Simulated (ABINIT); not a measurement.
Two runs on MoS2 (P6_3/mmc).

The database entry behind the starting cell differs from later determinations by our own check (about 0.3 % long), so it need not match the best structure at ambient conditions.

```
Mo S
1.0
     3.16900    0.00000    0.00000
    -1.58450    2.74443    0.00000
     0.00000    0.00000   12.32400
Mo S
2 4
Cartesian
  0.0000 1.8296 3.0810
  1.5845 0.9148 9.2430
  0.0000 1.8296 7.6779
  1.5845 0.9148 1.5159
  0.0000 1.8296 10.8081
  1.5845 0.9148 4.6461
```

The cell and positions come from the Crystallography Open Database and are kept as given unless a step says otherwise.

The first (ABINIT, G0W0 on LDA, norm-conserving files, 3×3×1 mesh, 349 bands, screening to 179.6 eV, Godby-Needs plasmon pole) moved the gap on the mesh from 1.02 eV to 1.70 eV.

What gap does the second give (ABINIT, evGW0 on LDA, norm-conserving files, 3×3×1 mesh, 349 bands, screening to 179.6 eV, Godby-Needs plasmon pole, carried to self-consistency)?

1.78 eV, that is +0.08 eV from the first. Updating the levels in G widens the gap a little.

A denser mesh or path gives a starting gap of 0.82 eV: the GW mesh misses a band edge, so its gaps are not the fundamental one.

The 3×3×1 mesh is coarse for this cell, which bears on the long-range parts of exchange and screening.

Measured cost of this study's runs, whether or not they are used above (ABINIT, LDA, MoS2, 6 atoms, cutoff 36 Ha), on shared hosts:

| run | k-mesh | bands | screening cutoff | frequencies | hardware | runs | wall time |
| --- | --- | --- | --- | --- | --- | --- | --- |
| SCF | 6×6×2 | – | – | – | 4 MPI ranks of Arm Neoverse V1 | 1 | 47 s |
| states at fixed density | 3×3×1 | 383 | – | – | 3 MPI ranks of Arm Neoverse V1 | 1 | 3.4 min |
| screening | 3×3×1 | 349 | 6.6 Ha | plasmon pole | 4 MPI ranks of Arm Neoverse V1 | 1 | 85 s |
| G0W0 self-energy | 3×3×1 | 349 | 6.6 Ha | plasmon pole | 4 MPI ranks of Arm Neoverse V1 | 1 | 45 s |
| evGW0 self-energy, one cycle | 3×3×1 | 349 | 6.6 Ha | plasmon pole | 4 MPI ranks of Arm Neoverse V1 | 4 | 6.1 to 6.2 min each |

Each time is that of one step. Some steps read the files of earlier runs, which need not all be listed here.

[Paths, hosts, dates, memory and timing lines, banners, echoed tables and standing remarks are left out of the program output.]

[Logs are printed without paths, hosts, clocks, repeated set-up lines and the standing remarks that a program may print on its own settings, such as how far it seeks lower states.]

[Runs of the session that timed out or met a known fault of the program may be left out.]

[Hosts, paths, dates, database ids (printed as entryN), source tags and the programs' standing remarks are cut or masked in the printed files.]

[G0W0 gaps are taken among the corrected bands and points alone; a level outside them can change the order at an edge.]

[Where the unnamed code stands beside ABINIT at settings called matched, ABINIT's density can come from a denser mesh and the files from another edition; pairs whose starting gaps differed by over 0.03 eV were left out, so agreement reads better than it is.]
